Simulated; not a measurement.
## ZnSe (Stilleite, F-43m): free strain along [111] against strain, fitted and tested on a withheld row

System: ZnSe (Stilleite, F-43m), 1 Zn and 1 Se in the cell. From the study “ZnSe (Stilleite, F-43m) under biaxial strain in the (111) plane”.

Method: DFT PBE, scalar-relativistic, plane waves, PAW; PAW set soft_1. Settings shared by all rows: cutoff 420 eV. Only the zone centre was solved, so an instability at another wavevector cannot show here.

Stress is positive in compression; energies are extrapolated to zero smearing, and E0 is that at rest; the axis is the normal of the plane; the edges not held and the atoms are relaxed in each cell.

Results; the value marked ? is withheld:

| strain (%) | free strain along [111] (%) |
| --- | --- |
| -4 | ? |
| -3 | 1.886 |
| -2 | 1.243 |
| -1 | 0.617 |
| 0 | 0.000 |
| 1 | -0.586 |
| 2 | -1.160 |
| 3 | -1.712 |
| 4 | -2.249 |

**Question.** Fit the rows given and predict the free strain along [111] at strain = -4 %.

**Law.** A free edge answers a strain in proportion at first, so a cubic holds the ratio and its change. In symbols, y = c0 + c1 x + c2 x² + c3 x³, both in %, with free strain along [111] in %.

**Fit.** Least squares on 8 rows gives c0 = 0.004539, c1 = -0.60072, c2 = 0.009118 and c3 = 6.8182e-5.

| strain (%) | computed | fit | computed − fit |
| --- | --- | --- | --- |
| -3 | 1.886 | 1.8869 | -0.0009 |
| -2 | 1.243 | 1.2419 | 0.0011 |
| -1 | 0.617 | 0.6143 | 0.0027 |
| 0 | 0.000 | 0.0045 | -0.0045 |
| 1 | -0.586 | -0.5870 | 0.0010 |
| 2 | -1.160 | -1.1599 | -0.0001 |
| 3 | -1.712 | -1.7137 | 0.0017 |
| 4 | -2.249 | -2.2481 | -0.0009 |

At zero strain the ratio is −c1 = 0.601, the biaxial relaxation ratio of this plane.

**Prediction.** At strain = -4 % the law predicts 2.5489 %. The computed value is 2.544 %, 0.0049 below the prediction (0.2 % of it). The row lies beyond the fitted rows, so this is an extrapolation. The miss is 2.4 times the rms residual of the fit, 0.0021.

Measured cost of this study's runs, whether or not they are used above (PBE, ZnSe, 2 atoms, cutoff 420 eV), all on 4 threads of AMD EPYC (Zen 3), shared host:

| run | k-mesh | runs | wall time |
| --- | --- | --- | --- |
| cell relaxation | 8×8×8 | 1 | 9.2 s |
| cell relaxation | 12×12×12 | 9 | 7.6 to 42 s each |
| DFPT phonons | 12×12×12 | 9 | 1.9 to 2.6 min each |

[Hosts, paths, dates, database ids (printed as entryN), source tags and the programs' standing remarks are cut or masked in the printed files.]
